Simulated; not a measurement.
**Ga_Al in AlN (F-43m), charge +1**

Aim: the structure, spin and electronic states of Ga_Al in AlN (F-43m) with charge +1. The model is a cell of 54 host atoms with 1 Al taken out and 1 Ga put in.

Program: an electronic-structure code. Level of theory: plane-wave PAW DFT, r2SCAN; relaxation and single points of a defect supercell at fixed charge in a uniform background. Results are calculated unless marked as measured.

## 1. The starting structure

The cell holds 54 atoms: 26 Al, 27 N and 1 Ga. Cell: a = 9.269 Å, b = 9.269 Å, c = 9.269 Å, α = 60.0°, β = 60.0°, γ = 60.0°. It derives from AlN (space group F-43m). Nearest the centre at fractional (0.333, 0.667, 0.667): Ga35 at 0.00 Å, N34 at 1.89 Å, N30 at 1.89 Å, N18 at 1.89 Å, N36 at 1.89 Å, Al23 at 3.09 Å, Al31 at 3.09 Å, Al5 at 3.09 Å. The cell carries charge +1.

Structure file:

```xyz
54
Lattice="0.0000 6.5542 6.5542 6.5542 0.0000 6.5542 6.5542 6.5542 0.0000" Properties=species:S:1:pos:R:3 pbc="T T T"
Al    0.0000    0.0000    0.0000
N     1.0924    1.0924    1.0924
Al    2.1847    2.1847    0.0000
N     3.2771    3.2771    1.0924
Al    4.3695    4.3695    0.0000
N     5.4618    5.4618    1.0924
Al    2.1847    0.0000    2.1847
N     3.2771    1.0924    3.2771
Al    4.3695    2.1847    2.1847
N     5.4618    3.2771    3.2771
Al    6.5542    4.3695    2.1847
N     7.6466    5.4618    3.2771
Al    4.3695    0.0000    4.3695
N     5.4618    1.0924    5.4618
Al    6.5542    2.1847    4.3695
N     7.6466    3.2771    5.4618
Al    8.7389    4.3695    4.3695
N     9.8313    5.4618    5.4618
Al    0.0000    2.1847    2.1847
N     1.0924    3.2771    3.2771
Al    2.1847    4.3695    2.1847
N     3.2771    5.4618    3.2771
Al    4.3695    6.5542    2.1847
N     5.4618    7.6466    3.2771
Al    2.1847    2.1847    4.3695
N     3.2771    3.2771    5.4618
Al    4.3695    4.3695    4.3695
N     5.4618    5.4618    5.4618
Al    6.5542    6.5542    4.3695
N     7.6466    7.6466    5.4618
Al    4.3695    2.1847    6.5542
N     5.4618    3.2771    7.6466
Al    6.5542    4.3695    6.5542
N     7.6466    5.4618    7.6466
Ga    8.7389    6.5542    6.5542
N     9.8313    7.6466    7.6466
Al    0.0000    4.3695    4.3695
N     1.0924    5.4618    5.4618
Al    2.1847    6.5542    4.3695
N     3.2771    7.6466    5.4618
Al    4.3695    8.7389    4.3695
N     5.4618    9.8313    5.4618
Al    2.1847    4.3695    6.5542
N     3.2771    5.4618    7.6466
Al    4.3695    6.5542    6.5542
N     5.4618    7.6466    7.6466
Al    6.5542    8.7389    6.5542
N     7.6466    9.8313    7.6466
Al    4.3695    4.3695    8.7389
N     5.4618    5.4618    9.8313
Al    6.5542    6.5542    8.7389
N     7.6466    7.6466    9.8313
Al    8.7389    8.7389    8.7389
N     9.8313    9.8313    9.8313
```

Screening for the image-charge correction: ε∞ = 4.64, ε0 = 8.51, computed on the host (DFPT, PBEsol, on the r2SCAN cell), and a cell off the functional's own equilibrium shifts the ionic part.

The cell's shortest repeat is 9.3 Å.

Spin is on, and the cell's moment is fixed at 1 μB.

## 2. Relaxation, r2SCAN

Random displacements of about 0.05 Å break the site symmetry at the start, so that the relaxation can reach a distorted minimum if there is one. Forces are taken at one point at (¼, ¼, ¼). The cell holds 1 electron fewer than the neutral one, with a uniform background that keeps it neutral on the whole. The electron count is odd, so at least one spin is unpaired; this run locks the moment at 1 μB.

qp1_M1.relax/input.yaml

```yaml
crystal:
  lattice:
    - [0.0, 6.55418986, 6.55418986]
    - [6.55418986, 0.0, 6.55418986]
    - [6.55418986, 6.55418986, 0.0]
  atoms:
    - { symbol: Al, position: [0.0, 0.0, 0.0] }
    - { symbol: "N", position: [0.08333333, 0.08333333, 0.08333333] }
    - { symbol: Al, position: [0.0, 0.0, 0.33333333] }
    - { symbol: "N", position: [0.08333333, 0.08333333, 0.41666667] }
    - { symbol: Al, position: [0.0, 0.0, 0.66666667] }
    - { symbol: "N", position: [0.08333333, 0.08333333, 0.75] }
    - { symbol: Al, position: [0.0, 0.33333333, 0.0] }
    - { symbol: "N", position: [0.08333333, 0.41666667, 0.08333333] }
    - { symbol: Al, position: [0.0, 0.33333333, 0.33333333] }
    - { symbol: "N", position: [0.08333333, 0.41666667, 0.41666667] }
    - { symbol: Al, position: [0.0, 0.33333333, 0.66666667] }
    - { symbol: "N", position: [0.08333333, 0.41666667, 0.75] }
    - { symbol: Al, position: [0.0, 0.66666667, 0.0] }
    - { symbol: "N", position: [0.08333333, 0.75, 0.08333333] }
    - { symbol: Al, position: [0.0, 0.66666667, 0.33333333] }
    - { symbol: "N", position: [0.08333333, 0.75, 0.41666667] }
    - { symbol: Al, position: [0.0, 0.66666667, 0.66666667] }
    - { symbol: "N", position: [0.08333333, 0.75, 0.75] }
    - { symbol: Al, position: [0.33333333, 0.0, 0.0] }
    - { symbol: "N", position: [0.41666667, 0.08333333, 0.08333333] }
    - { symbol: Al, position: [0.33333333, 0.0, 0.33333333] }
    - { symbol: "N", position: [0.41666667, 0.08333333, 0.41666667] }
    - { symbol: Al, position: [0.33333333, 0.0, 0.66666667] }
    - { symbol: "N", position: [0.41666667, 0.08333333, 0.75] }
    - { symbol: Al, position: [0.33333333, 0.33333333, 0.0] }
    - { symbol: "N", position: [0.41666667, 0.41666667, 0.08333333] }
    - { symbol: Al, position: [0.33333333, 0.33333333, 0.33333333] }
    - { symbol: "N", position: [0.41666667, 0.41666667, 0.41666667] }
    - { symbol: Al, position: [0.33333333, 0.33333333, 0.66666667] }
    - { symbol: "N", position: [0.41666667, 0.41666667, 0.75] }
    - { symbol: Al, position: [0.33333333, 0.66666667, 0.0] }
    - { symbol: "N", position: [0.41666667, 0.75, 0.08333333] }
    - { symbol: Al, position: [0.33333333, 0.66666667, 0.33333333] }
    - { symbol: "N", position: [0.41666667, 0.75, 0.41666667] }
    - { symbol: Ga, position: [0.33333333, 0.66666667, 0.66666667] }
    - { symbol: "N", position: [0.41666667, 0.75, 0.75] }
    - { symbol: Al, position: [0.66666667, 0.0, 0.0] }
    - { symbol: "N", position: [0.75, 0.08333333, 0.08333333] }
    - { symbol: Al, position: [0.66666667, 0.0, 0.33333333] }
    - { symbol: "N", position: [0.75, 0.08333333, 0.41666667] }
    - { symbol: Al, position: [0.66666667, 0.0, 0.66666667] }
    - { symbol: "N", position: [0.75, 0.08333333, 0.75] }
    - { symbol: Al, position: [0.66666667, 0.33333333, 0.0] }
    - { symbol: "N", position: [0.75, 0.41666667, 0.08333333] }
    - { symbol: Al, position: [0.66666667, 0.33333333, 0.33333333] }
    - { symbol: "N", position: [0.75, 0.41666667, 0.41666667] }
    - { symbol: Al, position: [0.66666667, 0.33333333, 0.66666667] }
    - { symbol: "N", position: [0.75, 0.41666667, 0.75] }
    - { symbol: Al, position: [0.66666667, 0.66666667, 0.0] }
    - { symbol: "N", position: [0.75, 0.75, 0.08333333] }
    - { symbol: Al, position: [0.66666667, 0.66666667, 0.33333333] }
    - { symbol: "N", position: [0.75, 0.75, 0.41666667] }
    - { symbol: Al, position: [0.66666667, 0.66666667, 0.66666667] }
    - { symbol: "N", position: [0.75, 0.75, 0.75] }
  host:
    repeats: [3, 3, 3]
    atoms:
      - { symbol: Al, position: [0.0, 0.0, 0.0] }
      - { symbol: "N", position: [0.25, 0.25, 0.25] }
total_charge: 1
basis:
  ecutwfc: 500
  xc_grid: 2
hamiltonian:
  xc: r2scan
  pseudopotentials: { kind: paw, paw: { folder: soft_1 } }
kpoints:
  mp_grid: { grid: [1, 1, 1], shift: [0.25, 0.25, 0.25] }
magnetization:
  spin_polarized: true
  initial_magnetization: 1
  spin_locking: { lock_magnetization: hard }
scf:
  occupations: { method: fixed }
  max_iter: 60
output:
  forces: true
  charged_corrections:
    epsilon: 4.64
    static_epsilon: 8.51
    defect_position: [0.333333, 0.666667, 0.666667]
relax:
  f_tol: 0.02
  max_steps: 80
  random_displacement: { amplitude: 0.05, seed: 1941 }
checkpoint:
  write: "../qp1_M1.relax.run"
  compress: false
  write_wavefunctions: true
  write_every: 100000
```

The run is started by

```bash
$ dft run input.yaml --threads 4 --pin off --max-ram 7536MiB --backend cpu --events-out ev --progress --plain --runs-dir out
```

Numbers of over 12 decimals in the logs are rounded to 6 here.

What it wrote:

```text
[... repeated set-up lines and file paths are left out, and long positions are rounded to six places ...]
Warning: This run holds its total moment fixed (magnetization.spin_locking.lock_magnetization: hard) and mixes its density by anderson or broyden (scf.mixing.algorithm, typed or taken by auto). [...]
Engine: dft, aarch64-unknown-linux-gnu
Pseudopotentials: kind: paw
Pseudopotential: Al, paw, valence charge 3, recommended cutoff 500 eV (meta_gga), soft_1/Al.paw
Pseudopotential: N, paw, valence charge 5, recommended cutoff 500 eV (meta_gga), soft_1/N.paw
Pseudopotential: Ga, paw, valence charge 13, recommended cutoff 500 eV (meta_gga), soft_1/Ga.paw
Functional definition: r2SCAN
  parameter k0 = 0.174
  parameter k1 = 0.065
  parameter a1 = 4.9479
  exchange = r2scan_x(k0 = k0, k1 = k1, a1 = a1)
  correlation = r2scan_c
Crystal: 54 atoms, lattice volume = 563.102 Å³
Basis set: ecut = 500 eV, 14331 PW (Γ), exchange–correlation on 144×144×144 points (8 copies of the dense FFT grid, shifted against one another)
Bands: 167, of which v1, the nominal top of the filled ones, is band 113 counted from 1 (112 counted from 0)
Symmetry: 1 space group operations
k-points: 1
Non-local potential: Al, projectors of the file, l = 0: 2, l = 1: 2, l = 2: 1
Non-local potential: N, projectors of the file, l = 0: 2, l = 1: 2, l = 2: 1
Non-local potential: Ga, projectors of the file, l = 0: 2, l = 1: 2, l = 2: 3, l = 3: 1
PAW form: soft (Blöchl's): semilocal exchange-correlation on the pseudo side does not see the compensation charge
PAW frozen core: Al, regenerated for the run's functional (the file was generated under x = pbe(κ = 0.804, μ = 0.219515), c = pbe(β = 0.066725))
PAW frozen core: N, regenerated for the run's functional (the file was generated under x = pbe(κ = 0.804, μ = 0.219515), c = pbe(β = 0.066725))
PAW frozen core: Ga, regenerated for the run's functional (the file was generated under x = pbe(κ = 0.804, μ = 0.219515), c = pbe(β = 0.066725))
PAW one-centre angular grid: Al, 302 points (default); XC on 160 Gauss nodes
PAW one-centre angular grid: N, 302 points (default); XC on 160 Gauss nodes
PAW one-centre angular grid: Ga, 590 points (default); XC on 160 Gauss nodes
Initial density: superposition of atomic densities (chi_scale 0.1, normalization cell, long waves kept (reshape's long-wave potential 0.21 eV rms))
Starting moments: Σ|m| = 1 μB on 54 of 54 sites
Initial wavefunctions: pseudopotential atomic-orbital guess
Functional: x = r2scan, c = r2scan; τ floored in thin density (d = 2e-4 eV/Å³)
SCF iter   1: F=—  HF=-28349.612519 eV  |F-HF|=—  |Δ(HF+E_count)|=         —  Δρ=7.11e-2 (↑7.11e-2 ↓6.96e-2)  dr2=1.34e2  dr2_τ=3.69e0  dr2_m=5.12e-2  M=1.000 μB ∫|m|=1.006 μB  β_m=1.20  ethr=3.10e-3  ⟨swp⟩=5.0  Hψ=1083  notcnv=0  defer=100
preconditioner: auto → Resta (q_TF=auto, 2.341 Å⁻¹)  ε∞=3.2  [insulator: Δε(μ)=0.055 eV  Ē_g=15.694 eV  n_scr=112 (ndim 8)  ℏωp=23.5 eV  f_vac=0.000  ε∞_Penn≈3.2]
spin=Collinear: Resta preconditioning applied to the charge; magnetization (m = ρ↑ − ρ↓) channel mixes plain (no charge-response kernel on spin).
SCF iter   2: F=—  HF=-28322.562790 eV  |F-HF|=—  |Δ(HF+E_count)|=    2.70e1  Δρ=3.70e-2 (↑3.70e-2 ↓3.67e-2)  dr2=3.69e1  dr2_τ=2.88e-1  dr2_m=3.59e-3  M=1.000 μB ∫|m|=1.155 μB  β_m=1.20  ethr=3.10e-3  ⟨swp⟩=3.0  Hψ=590  notcnv=0  defer=103  κ⁻¹=1.0e0(r=1)
SCF iter   3: F=—  HF=-28317.965881 eV  |F-HF|=—  |Δ(HF+E_count)|=    4.60e0  Δρ=1.81e-2 (↑1.80e-2 ↓1.81e-2)  dr2=4.57e0  dr2_τ=4.68e-2  dr2_m=3.60e-3  M=1.000 μB ∫|m|=1.197 μB  β_m=1.20  ethr=3.10e-3  ⟨swp⟩=3.0  Hψ=472  notcnv=0  defer=102  κ⁻¹=6.0e-2(r=2)
SCF iter   4: F=—  HF=-28318.369467 eV  |F-HF|=—  |Δ(HF+E_count)|=   4.04e-1  Δρ=1.19e-2 (↑1.19e-2 ↓1.19e-2)  dr2=1.63e0  dr2_τ=2.33e-2  dr2_m=1.45e-3  M=1.000 μB ∫|m|=1.172 μB  β_m=1.20  ethr=2.03e-3  ⟨swp⟩=2.0  Hψ=355  notcnv=0  defer=104  κ⁻¹=6.7e-3(r=3)
SCF iter   5: F=—  HF=-28318.494185 eV  |F-HF|=—  |Δ(HF+E_count)|=   1.25e-1  Δρ=2.33e-3 (↑2.07e-3 ↓2.33e-3)  dr2=6.96e-2  dr2_τ=1.63e-3  dr2_m=2.78e-3  M=1.000 μB ∫|m|=1.168 μB  β_m=1.20  ethr=7.23e-4  ⟨swp⟩=2.0  Hψ=412  notcnv=0  defer=102  κ⁻¹=5.6e-4(r=4)
SCF iter   6: F=—  HF=-28318.509967 eV  |F-HF|=—  |Δ(HF+E_count)|=   1.58e-2  Δρ=1.55e-3 (↑1.18e-3 ↓1.55e-3)  dr2=2.30e-2  dr2_τ=5.30e-4  dr2_m=1.65e-3  M=1.000 μB ∫|m|=1.173 μB  β_m=1.20  ethr=3.09e-5  ⟨swp⟩=2.5  Hψ=441  notcnv=0  defer=105  κ⁻¹=3.2e-4(r=5)
SCF iter   7: F=—  HF=-28318.514349 eV  |F-HF|=—  |Δ(HF+E_count)|=   4.38e-3  Δρ=1.26e-3 (↑9.56e-4 ↓1.26e-3)  dr2=1.34e-2  dr2_τ=1.53e-4  dr2_m=4.69e-4  M=1.000 μB ∫|m|=1.172 μB  β_m=1.20  ethr=1.02e-5  ⟨swp⟩=2.0  Hψ=328  notcnv=0  defer=105  κ⁻¹=4.8e-5(r=6)
SCF iter   8: F=—  HF=-28318.516343 eV  |F-HF|=—  |Δ(HF+E_count)|=   1.99e-3  Δρ=1.37e-3 (↑6.91e-4 ↓1.37e-3)  dr2=1.41e-2  dr2_τ=1.02e-4  dr2_m=9.89e-4  M=1.000 μB ∫|m|=1.178 μB  β_m=1.20  ethr=5.97e-6  ⟨swp⟩=2.0  Hψ=404  notcnv=0  defer=105  κ⁻¹=1.5e-5(r=7)
SCF iter   9: F=—  HF=-28318.516443 eV  |F-HF|=—  |Δ(HF+E_count)|=   9.97e-5  Δρ=1.26e-3 (↑6.84e-4 ↓1.26e-3)  dr2=1.20e-2  dr2_τ=7.06e-5  dr2_m=6.61e-4  M=1.000 μB ∫|m|=1.177 μB  β_m=1.20  ethr=5.97e-6  ⟨swp⟩=1.0  Hψ=234  notcnv=0  defer=100  κ⁻¹=1.9e-6(r=8)
[...]
relax step  13: F+E_penalty+E_count = -28320.18940873 eV  Δ(F+E_penalty+E_count) = -4.479e-5 eV  max|allowed force component| = 8.796e-3 eV/Å  Δτ_max = 0.0006 Å  (14 SCF iters, accepted)
[...]
relax step  14: F+E_penalty+E_count = -28320.18945337 eV  Δ(F+E_penalty+E_count) = -4.464e-5 eV  max|allowed force component| = 1.286e-2 eV/Å  Δτ_max = 0.0029 Å  (11 SCF iters, accepted)
NSCF: frozen V_eff on 1 k-points
the band table was solved once a step of the walk had ended and its energy, with any forces and stress, was formed, with the checks that follow a solve (1959 applications of the Hamiltonian). They found nothing against the state; [...]
iter 1 solved again at ethr=1.48e-12 eV; its pass at ethr=3.10e-3 eV (dr2=3.33e-9 eV) is discarded
SCF iter   1: F=—  HF=-28320.189453 eV  |F-HF|=—  |Δ(HF+E_count)|=         —  Δρ=5.00e-7 (↑3.91e-7 ↓5.00e-7)  dr2=3.32e-9  dr2_τ=4.61e-11  dr2_m=2.13e-10  M=1.000 μB ∫|m|=1.172 μB  β_m=1.20  ethr=1.48e-12  ⟨swp⟩=2.0  Hψ=1155  notcnv=0
SCF iter   2: F=-28320.189453 eV  HF=-28320.189453 eV  |F-HF|=3.06e-10  |Δ(HF+E_count)|=  7.35e-10  Δρ=3.01e-7 (↑2.92e-7 ↓3.01e-7)  dr2=1.66e-9  dr2_τ=1.14e-11  dr2_m=7.74e-12  M=1.000 μB ∫|m|=1.172 μB  ethr=1.48e-12  ⟨swp⟩=2.0  Hψ=567  notcnv=0
SCF 15 converged in 2 iterations: F = -28320.189453 eV  dr2 = 1.66e-9
NSCF: frozen V_eff on 1 k-points
the band table was solved once a step of the walk had ended and its energy, with any forces and stress, was formed, with the checks that follow a solve (1302 applications of the Hamiltonian). They found nothing against the state; [...]
SCF converged after 2 iterations
Stability not checked: this state was not tested for a lower state beside it, because the mixer in use, unlike msr1, does not test its closes by its own steps (another_mixer; see scf.mixing.algorithm and scf.lower_state_search)
Magnetization: 1.0000 μB (113.0000 up, 112.0000 down)
Absolute magnetization: 1.1762 μB (∫|ρ↑−ρ↓|, with the PAW one-centre terms)
Spin contamination: 0.0013 ħ² per cell (⟨S²⟩ above its minimum at these occupations)
Per-site moments (μB) at R_I (Å): [(0.000146528, 0.779056), (0.016087, 0.777993), (3.60002640982255e-5, 0.778780), [... 51 left out ...]
Free energy (F): -28320.189453 eV
Harris-Foulkes:  -28320.189453 eV  (|F-HF|=3.06e-10)
Internal energy: -28320.189453 eV  (E = F + TS)
E sigma→0 (E₀):  -28320.189453 eV
Fermi energy:    6.820607 (↑ 6.792205, ↓ 6.820607) eV
--- Per-component energies (eV) ---
  E_band       = 267.934403
  E_kinetic    = 4334.569552
  E_local      = -7702.022177  (includes V_loc(G=0)·N_el)
  E_nonlocal   = 1078.504686
  E_hartree    = 3333.990301
  E_xc         = -2608.921854
  E_vxc        = -3189.753646  (∫ρ·V_xc dr)
  E_paw        = -17870.696671  (= ΣΔE_a)
  E_vpaw       = -1091.688377  (= ΣTr[D̂ρ^β])
  E_aug_tail   = -0.000197  (compensation charges beyond the density's cutoff)
  E_vtau       = 170.344022  (kinetic-family band-sum trace: ∫τ·v_τ [+ j·A + Jᵃ·Aᵃ] dr)
  E_ewald      = -8882.598968
  E_core_change = -3.014126  (= ΣΔE_core)
  E_smearing   = -0.000000  (= −TS)
  E_closure    = 0.000000  (closes the sum)
  E_deformation_potential = 17.291832  (in the stress; not in F)
  Σ components = -28320.189453   (vs F -28320.189453, Δ=0.00e0)
--- Forces (eV/Å), atoms counted from 1 ---
  atom   1  Al    -0.00348224    -0.00350216     0.00633343
  atom   2  N      0.00363967    -0.00135963    -0.00080652
  [... 2 atoms left out ...]
  atom   5  Al    -0.00000125     0.00050886     0.00379931
  [... 7 atoms left out ...]
  atom  13  Al    -0.00405252    -0.00276176     0.00663388
  [... 4 atoms left out ...]
  atom  18  N      0.00381940     0.00375705    -0.00447925
  [... 4 atoms left out ...]
  atom  23  Al     0.00434685     0.00194418     0.00225098
  [... 6 atoms left out ...]
  atom  30  N      0.00562188    -0.00206468    -0.00295044
  atom  31  Al    -0.00101468    -0.00043311     0.00625939
  [... 2 atoms left out ...]
  atom  34  N      0.00270895     0.00198762    -0.00444298
  atom  35  Ga    -0.01310050    -0.00263501    -0.00369665
  atom  36  N      0.00547435     0.00226525    -0.00531856
  [... 16 atoms left out ...]
  atom  53  Al    -0.00102159     0.00201758     0.00310848
  [... 1 atom left out ...]
  max |Σ_I F_I| component: 1.80e-2 eV/Å
--- Charged-cell corrections in eV (Makov–Payne, q = +1.000 e, ε = 8.510) ---
  F (periodic)     = -28320.189453  (uncorrected; the corrections below are reported, never added to it)
  E_corr1          = +0.295917  (monopole, q²α_M/2εL)
  F Makov-Payne    = -28319.893537  (F + E_corr1; no measured alignment; for a localised charge, not one spread in a band: unchecked)
  no potential alignment in this run, which stands beside a crystal: run the host's input off dft write-host-input, and read the two finished runs by dft place-levels (neither reads a slab, a wire or a sheet, whose cell leaves a vacuum)
--- Band table (eV) ---
  k-point 0 ↑: bands = ["-8.8727", "-8.1586", "-7.8650", "-7.8528", [... 159 left out ...] "17.9555", "17.9623", "18.7418", "18.9196"]
  k-point 0 ↓: bands = ["-8.8212", "-8.1024", "-7.7801", "-7.7704", [... 159 left out ...] "17.9767", "17.9938", "18.7475", "18.9328"]
--- Relaxed structure (14 steps of the walk, 11 accepted, 0 SCFs on fresh bases) ---
  F+E_penalty+E_count = -28320.18945337 eV   max|allowed force component| = 1.286e-2 eV/Å
  atoms:
    - { symbol: Al, position: [-0.001005, -6.837094301238064e-5, 0.000705] }
    - { symbol: N, position: [0.082714, 0.083171, 0.083932] }
    [... 2 atoms left out ...]
    - { symbol: Al, position: [-0.002094, 0.001176, 0.667602] }
    [... 7 atoms left out ...]
    - { symbol: Al, position: [-0.001206, 0.665803, 0.002305] }
    [... 4 atoms left out ...]
    - { symbol: N, position: [0.076931, 0.752117, 0.751373] }
    [... 4 atoms left out ...]
    - { symbol: Al, position: [0.331956, 0.001270, 0.667358] }
    [... 6 atoms left out ...]
    - { symbol: N, position: [0.418382, 0.410705, 0.751333] }
    - { symbol: Al, position: [0.332325, 0.666138, 0.002119] }
    [... 2 atoms left out ...]
    - { symbol: N, position: [0.418299, 0.752030, 0.409625] }
    - { symbol: Ga, position: [0.332421, 0.666414, 0.668825] }
    - { symbol: N, position: [0.418470, 0.752237, 0.752044] }
    [... 16 atoms left out ...]
    - { symbol: Al, position: [0.667441, 0.665776, 0.667359] }
    [... 1 atom left out ...]
```

Elapsed: 4.3 min, on 4 threads of Arm Neoverse V2, shared host; peak memory 1.9 GiB; 17 min of CPU time.

Relaxation path:

| step | energy less that of the first step (eV) | largest force component (eV/Å) |
| --- | --- | --- |
| 1 | 0.0000 | 1.7541 |
| 2 | -1.1533 | 1.0959 |
| 3 | -1.6678 | 0.1052 |
| 4 | -1.6638 | 0.4058 |
| 5 | -1.6720 | 0.0201 |
| 6 | -1.6721 | 0.0098 |
| 7 | -1.6721 | 0.0043 |
| 8 | -1.6721 | 0.0054 |
| 9 | -1.6722 | 0.0136 |
| 10 | -1.6721 | 0.0380 |
| 11 | -1.6723 | 0.0142 |
| 12 | -1.6667 | 0.1587 |
| 13 | -1.6723 | 0.0088 |
| 14 | -1.6723 | 0.0129 |

Relaxation steps 4, 10, 12 were tried and not accepted.

The atoms that moved most (Å, from the sites as typed, ahead of the random displacement, the mean shift of all atoms taken out):

| atom | dx | dy | dz | length |
| --- | --- | --- | --- | --- |
| N34 | -0.035 | -0.034 | 0.030 | 0.058 |
| N36 | 0.026 | 0.026 | 0.033 | 0.050 |
| N30 | -0.032 | 0.021 | -0.021 | 0.044 |
| N18 | 0.021 | -0.032 | -0.022 | 0.044 |
| Al33 | -0.010 | -0.010 | -0.011 | 0.018 |
| Al17 | -0.006 | -0.008 | -0.012 | 0.016 |
| Al29 | -0.008 | -0.007 | -0.012 | 0.016 |
| Ga35 | 0.011 | 0.009 | -0.001 | 0.014 |

The largest force component ends at 0.0129 eV/Å, within the tolerance of 0.02 eV/Å. The energy fell by 1.67 eV, counted from the randomly displaced start.

Neighbours of Ga35 at the end:

| atom | distance (Å) |
| --- | --- |
| N36 | 1.931 |
| N18 | 1.934 |
| N30 | 1.935 |
| N34 | 1.962 |
| Al31 | 3.088 |
| Al13 | 3.092 |
| Al25 | 3.092 |
| Al23 | 3.095 |
| Al53 | 3.096 |
| Al5 | 3.102 |
| Al47 | 3.103 |
| Al21 | 3.104 |
| Al51 | 3.105 |
| Al17 | 3.110 |
| Al29 | 3.110 |
| Al33 | 3.118 |

(Continued in part 2 of 2.)

[Logs are printed without paths, hosts, clocks, repeated set-up lines and the standing remarks that a program may print on its own settings, such as how far it seeks lower states.]

[Hosts, paths, dates, database ids (printed as entryN), source tags and the programs' standing remarks are cut or masked in the printed files.]

[A defect's name tells the site on which it was built; relaxed atoms can leave that site.]

[For some hosts the program warned that the k-mesh of the response run may be too coarse for force constants and the static dielectric constant; such warnings are not shown here.]
